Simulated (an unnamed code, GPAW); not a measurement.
## Ga2SeO (model structure): second-harmonic generation and kin

Wanted: χ(2) of Ga2SeO (model structure) below and across the gap. The structure is a model built here, which may or may not match a known phase. The cell is first relaxed with the unnamed code.

Program: GPAW 26.7.0. Level of theory: DFT, PBE, plane-wave PAW (GPAW data sets), scalar-relativistic, independent-particle second-harmonic generation. Results are calculated unless marked as measured.

This is a report of a sequence of runs, with most program output left out.

**1. The structure**

The cell holds 4 atoms: 1 Se, 2 Ga and 1 O. Cell: a = 3.448 Å, b = 3.448 Å, c = 32.521 Å, α = 90.0°, β = 90.0°, γ = 120.0°. All S replaced by O in a single layer of Ga2SeS. Vacuum lies along c. The height across the vacuum is the one that the program set for its solve, not the one typed.

**2. Relaxation**

The structure was built or cut out here, so it is relaxed before any spectrum is computed.

This step: DFT, PBE, plane-wave PAW, default files, scalar-relativistic, relaxation (unnamed code).

input.yaml

```yaml
crystal:
  lattice:
    - [3.4482511101, 2.9e-09, 0.0]
    - [-1.7241255575, 2.9862730585, 0.0]
    - [0.0, 0.0, 20.71316188]
  atoms:
    - { symbol: Se, position: [0.0, 0.0, 0.39474257] }
    - { symbol: Ga, position: [0.6666666667, 0.3333333333, 0.55916283] }
    - { symbol: Ga, position: [0.6666666667, 0.3333333333, 0.44870689] }
    - { symbol: O, position: [0.0, 0.0, 0.60525743] }
  periodic: [true, true, false]
kpoints:
  mp_grid: { grid: [8, 8, 1] }
scf:
  occupations: { method: fermi_dirac, width: 0.05 }
hamiltonian:
  xc: pbe
output:
  forces: true
  stress: true
  write_density: true
  write_potential: true
  elf: true
  volumetric_format: npy
relax:
  f_tol: 0.02
  max_steps: 50
  cell: {}
```

The run is started by

```console
> dft run input.yaml --threads 1 --pin off --max-ram 4096MiB --backend cpu --events-out ev --progress --plain --runs-dir out
```

It took 45 s on 1 thread of Arm Neoverse V2, shared host; peak memory 0.51 GiB.

With the open boundary the program solves in a cell lengthened to 32.5 Å along the normal; volumes below are of that cell.

Step by step:

| step | energy less that of the first step (eV) | largest force component (eV/Å) | volume (Å³) |
| --- | --- | --- | --- |
| 1 | 0.0000 | 4.4941 | 334.88 |
| 2 | -0.9689 | 0.8674 | 340.97 |
| 3 | -1.0079 | 0.1739 | 337.05 |
| 4 | -1.0095 | 0.0294 | 337.45 |
| 5 | -1.0095 | 0.0017 | 337.71 |
| 6* | -1.0103 | 0.0017 | 337.71 |

Relaxation steps marked * repeat the geometry before them on a plane-wave basis chosen anew for their cell, so energy and pressure can jump there.

The run keeps the 6 symmetry operations that it works with, so distortions that break them were not tested.

| cell as run | before | after | change |
| --- | --- | --- | --- |
| a (Å) | 3.448 | 3.463 | +0.4 % |
| b (Å) | 3.448 | 3.463 | +0.4 % |

The atoms that moved most (Å, along periodic axes as changes of fractional coordinates times the final cell, across vacuum about the mean position):

| atom | dx | dy | dz | length |
| --- | --- | --- | --- | --- |
| Ga2 | 0.000 | 0.000 | 0.260 | 0.260 |
| O4 | 0.000 | 0.000 | -0.172 | 0.172 |
| Se1 | 0.000 | 0.000 | -0.149 | 0.149 |
| Ga3 | 0.000 | 0.000 | 0.061 | 0.061 |

Final coordinates:

```
Se Ga O
1.0
     3.46279    0.00000    0.00000
    -1.73139    2.99886    0.00000
     0.00000    0.00000   32.52086
Se Ga O
1 2 1
Direct
  0.00000 0.00000 0.24684
  0.66667 0.33333 0.36414
  0.66667 0.33333 0.28766
  0.00000 0.00000 0.38021
```

The relaxation ends with a largest force component of 0.0017 eV/Å.

**3. Ground state**

First the ground state: is it a metal or has it a gap?

This step: DFT, PBE, plane-wave PAW (GPAW data sets), scalar-relativistic, ground state (GPAW 26.7.0).

The cell differs from the one that the last finished run ended in (c 32.521 → 20.713 Å).

gs.py

```python
from ase import Atoms
from ase.dft.bandgap import bandgap
from gpaw import GPAW, PW, FermiDirac

atoms = Atoms(['Se', 'Ga', 'Ga', 'O'],
              cell=[[3.462786737600, 0.000000002893, 0.000000000000],
                    [-1.731393371306, 2.998861281203, 0.000000000000],
                    [0.000000000000, 0.000000000000, 20.713161880000]],
              scaled_positions=[[0.000000000000, 1.000000000000, 0.395298104600],
                                [0.666666666667, 0.333333333333, 0.579468193600],
                                [0.666666666667, 0.333333333333, 0.459385556700],
                                [0.000000000000, 1.000000000000, 0.604701895400]],
              pbc=[True, True, False])
atoms.calc = GPAW(mode=PW(400), xc='PBE', kpts={'size': (7, 7, 1), 'gamma': True},
                  occupations=FermiDirac(0.05), maxiter=150, txt='gs.txt')
print('energy (eV)', atoms.get_potential_energy())
print('Fermi level (eV)', atoms.calc.get_fermi_level())
print('valence electrons', atoms.calc.get_number_of_electrons())
print('gap (eV)', bandgap(atoms.calc, output=None)[0])
print('direct gap (eV)', bandgap(atoms.calc, direct=True, output=None)[0])
atoms.calc.write('gs.gpw')
```

The run is started by

```console
> OMP_NUM_THREADS=1 python gs.py
```

Numbers from this step:

| Property | Result |
| --- | --- |
| energy | -15.93 eV |
| Fermi energy | -1.349 eV |
| gap on the k-mesh | 0.3839 eV |
| direct gap on the mesh | 0.3839 eV |
| electrons | 18 |

There is a gap, 0.38 eV on this mesh (points off the mesh can give less).

**4. Momentum matrix elements**

Second-order sums need momentum matrix elements between all pairs of bands on a mesh that isn't folded by the point group.

This step: DFT, PBE, plane-wave PAW (GPAW data sets), scalar-relativistic, bands at fixed density, momentum matrix elements (GPAW 26.7.0).

nlo.py

```python
from ase.dft.bandgap import bandgap
from gpaw import GPAW, FermiDirac
from gpaw.nlopt.matrixel import make_nlodata

calc = GPAW('gs.gpw').fixed_density(kpts={'size': (18, 18, 1), 'gamma': True}, nbands=31, convergence={'bands': 25},
                                    occupations=FermiDirac(0.001), symmetry={'point_group': False, 'time_reversal': True}, txt='nlo.txt')
print('gap (eV)', bandgap(calc, output=None)[0])
print('direct gap (eV)', bandgap(calc, direct=True, output=None)[0])
print('top band over the Fermi level (eV)', min(calc.get_eigenvalues(kpt=k)[24] for k in range(len(calc.get_ibz_k_points()))) - calc.get_fermi_level())
calc.write('nlo.gpw', mode='all')
make_nlodata('nlo.gpw', ni=0, nf=25).write('mml.npz')
```

The run is started by

```console
> OMP_NUM_THREADS=1 python nlo.py
```

**5. Second-harmonic generation**

χ(2) couples two photons to one and vanishes in a crystal with a centre of inversion.

This step: DFT, PBE, plane-wave PAW (GPAW data sets), scalar-relativistic, independent-particle second-harmonic generation (GPAW 26.7.0).

shg.py

```python
import numpy as np
from gpaw.mpi import world
from gpaw.nlopt.basic import NLOData
from gpaw.nlopt.shg import get_shg

nlodata = NLOData.load('mml.npz', comm=world)
w = np.linspace(0.05, 6, 121)
for pol in ['xxy', 'xxz', 'zxx', 'zzz']:
    x = get_shg(nlodata, freqs=w, eta=0.05, pol=pol, eshift=0, gauge='lg', out_name=f'shg_{pol}.npy')
    np.savetxt(f'shg_{pol}.txt', np.c_[w, x[1].real * 1e12, x[1].imag * 1e12], fmt='%.5g', header='eV, Re and Im chi(2) in pm/V')
```

The run is started by

```console
> OMP_NUM_THREADS=1 python shg.py
```

This step gave:

* largest chi(2) component at low energy: 1059 nm pm/V
* largest chi(2) at a resonance: 3131 nm pm/V

Sum at mesh points, not converged in k. Table of |χ(2)(−2ω;ω,ω)| by pump photon energy; values in nm pm/V:

| pump photon energy (eV) | xxy | xxz | zxx | zzz |
| --- | --- | --- | --- | --- |
| 0.25 | 384 | 1420 | 212 | 70.0 |
| 0.50 | 126 | 257 | 881 | 42.1 |
| 0.75 | 48.7 | 20.9 | 444 | 59.2 |
| 1.00 | 48.8 | 109 | 308 | 88.0 |
| 1.25 | 72.2 | 252 | 639 | 431 |
| 1.50 | 129 | 333 | 378 | 329 |
| 1.75 | 128 | 295 | 169 | 142 |
| 2.00 | 228 | 323 | 170 | 200 |
| 2.25 | 422 | 274 | 237 | 1370 |
| 2.50 | 354 | 663 | 382 | 1924 |
| 2.75 | 888 | 492 | 531 | 2908 |
| 3.00 | 425 | 254 | 310 | 983 |
| 3.25 | 327 | 345 | 202 | 277 |
| 3.50 | 183 | 269 | 67.3 | 284 |
| 3.75 | 20.3 | 224 | 101 | 200 |
| 4.00 | 54.9 | 142 | 38.1 | 186 |
| 4.25 | 51.8 | 137 | 16.3 | 241 |
| 4.50 | 31.3 | 102 | 57.5 | 114 |
| 4.75 | 65.6 | 73.0 | 91.1 | 341 |
| 5.00 | 81.8 | 23.8 | 115 | 224 |
| 5.25 | 17.7 | 9.31 | 47.2 | 65.0 |
| 5.50 | 87.1 | 22.6 | 179 | 53.7 |
| 5.75 | 50.5 | 30.3 | 158 | 74.7 |
| 6.00 | 44.3 | 49.5 | 67.9 | 20.9 |

**6. Shift current**

The shift current is the intrinsic part of the bulk photovoltaic effect.

This step: DFT, PBE, plane-wave PAW (GPAW data sets), scalar-relativistic, independent-particle shift current (GPAW 26.7.0).

shift.py

```python
import numpy as np
from gpaw.mpi import world
from gpaw.nlopt.basic import NLOData
from gpaw.nlopt.shift import get_shift

nlodata = NLOData.load('mml.npz', comm=world)
w = np.linspace(0.0, 8, 121)
for pol in ['xxy', 'xxz', 'zxx', 'zzz']:
    x = get_shift(nlodata, freqs=w, eta=0.05, pol=pol, eshift=0, Etol=0.01, out_name=f'shift_{pol}.npy')
    np.savetxt(f'shift_{pol}.txt', np.c_[w, x[1].real * 1e6], fmt='%.5g', header='eV, sigma in uA/V^2')
```

The run is started by

```console
> OMP_NUM_THREADS=1 python shift.py
```

This step gave:

| Property | Result |
| --- | --- |
| largest shift conductivity in size | 36.78 nm uA/V² |

Sum at mesh points, not converged in k. Table of shift-current conductivity by photon energy; values in nm uA/V²:

| photon energy (eV) | xxy | xxz | zxx | zzz |
| --- | --- | --- | --- | --- |
| 0.0 | 0 | 0 | 0 | 0 |
| 0.5 | 3.28 | 1.59 | 10.0 | 0.0414 |
| 1.0 | 2.82 | 0.582 | 4.28 | 0.210 |
| 1.5 | 1.46 | 0.645 | 2.38 | 0.555 |
| 2.0 | -0.00915 | 1.20 | 0.541 | 0.230 |
| 2.5 | -4.99 | 14.3 | -0.106 | 4.55 |
| 3.0 | -5.06 | 12.0 | 16.6 | 19.2 |
| 3.5 | -0.550 | -0.804 | 4.35 | 5.77 |
| 4.0 | -11.3 | 9.83 | 2.54 | -0.615 |
| 4.5 | 9.78 | 25.1 | 16.2 | 2.40 |
| 5.0 | 9.29 | 3.81 | -10.7 | 7.90 |
| 5.5 | 6.90 | -0.343 | 0.499 | 1.14 |
| 6.0 | 12.4 | -14.1 | 8.68 | 7.96 |
| 6.5 | 9.45 | -1.00 | 22.0 | 2.39 |
| 7.0 | -9.70 | -2.55 | 7.65 | -1.27 |
| 7.5 | 10.6 | 25.5 | 5.86 | 6.81 |
| 8.0 | 6.63 | 4.31 | 7.68 | 1.45 |

**7. Scissors in SHG of 1 eV**

The gap is opened by hand; the transitions move up and the static response falls.

This step: DFT, PBE, plane-wave PAW (GPAW data sets), scalar-relativistic, independent-particle second-harmonic generation (GPAW 26.7.0).

shg.py

```python
import numpy as np
from gpaw.mpi import world
from gpaw.nlopt.basic import NLOData
from gpaw.nlopt.shg import get_shg

nlodata = NLOData.load('mml.npz', comm=world)
w = np.linspace(0.05, 6, 121)
for pol in ['xxy', 'xxz']:
    x = get_shg(nlodata, freqs=w, eta=0.05, pol=pol, eshift=1, gauge='lg', out_name=f'shg_{pol}.npy')
    np.savetxt(f'shg_{pol}.txt', np.c_[w, x[1].real * 1e12, x[1].imag * 1e12], fmt='%.5g', header='eV, Re and Im chi(2) in pm/V')
```

The run is started by

```console
> OMP_NUM_THREADS=1 python shg.py
```

Read-outs, printed or worked out from the files:

```
largest chi(2) component at low energy : 99.74 nm pm/V
largest chi(2) at a resonance          : 633.1 nm pm/V
```

Table of |χ(2)(−2ω;ω,ω)| by pump photon energy; values in nm pm/V:

| pump photon energy (eV) | xxy | xxz |
| --- | --- | --- |
| 0.25 | 49.3 | 115 |
| 0.50 | 74.1 | 205 |
| 0.75 | 143 | 437 |
| 1.00 | 89.0 | 172 |
| 1.25 | 63.6 | 151 |
| 1.50 | 38.7 | 84.5 |
| 1.75 | 56.8 | 143 |
| 2.00 | 99.0 | 166 |
| 2.25 | 84.2 | 157 |
| 2.50 | 180 | 117 |
| 2.75 | 191 | 130 |
| 3.00 | 187 | 181 |
| 3.25 | 340 | 203 |
| 3.50 | 306 | 180 |
| 3.75 | 353 | 113 |
| 4.00 | 236 | 43.6 |
| 4.25 | 59.3 | 154 |
| 4.50 | 66.7 | 92.7 |
| 4.75 | 30.5 | 58.4 |
| 5.00 | 52.2 | 43.3 |
| 5.25 | 16.3 | 69.9 |
| 5.50 | 32.6 | 54.4 |
| 5.75 | 3.74 | 34.2 |
| 6.00 | 36.1 | 1.29 |

The low-energy χ(2) xxz goes from 1059 to 99.7 nm pm/V.

**8. Outcome**

| Quantity | Value |
| --- | --- |
| largest chi(2) component at low energy (second-harmonic generation, xxz) | 1059 nm pm/V |
| largest shift conductivity in size (shift current) | 36.8 nm uA/V² |
| largest chi(2) component at low energy (scissors in SHG of 1 eV, xxz) | 99.7 nm pm/V |

In words: χ(2) at low energy, read on the largest component that both runs hold, moves in “scissors in SHG of 1 eV” (-91 %). The largest component at low energy is 1059 nm pm/V; the highest resonance of the components run reaches 3131 nm pm/V on the program's fine grid, a height that hangs on mesh and broadening. Heights and fine structure depend on the k-mesh and the broadening typed. These are independent-particle sums without local fields or excitons; the scissors shift is typed, and χ(2) falls as the gap grows. The scripts print values over the cell's volume; the tables give them times the cell height, 2.07 nm. Far below the gap xxz and zxx should agree (Kleinman symmetry); they don't here, so these values are doubtful.

[Machine, clock and banner lines and Python warnings are left out of the logs.]

[Logs are printed without paths, hosts, clocks, repeated set-up lines and the standing remarks that a program may print on its own settings, such as how far it seeks lower states.]

[Hosts, paths, dates, database ids (printed as entryN), source tags and the programs' standing remarks are cut or masked in the printed files.]
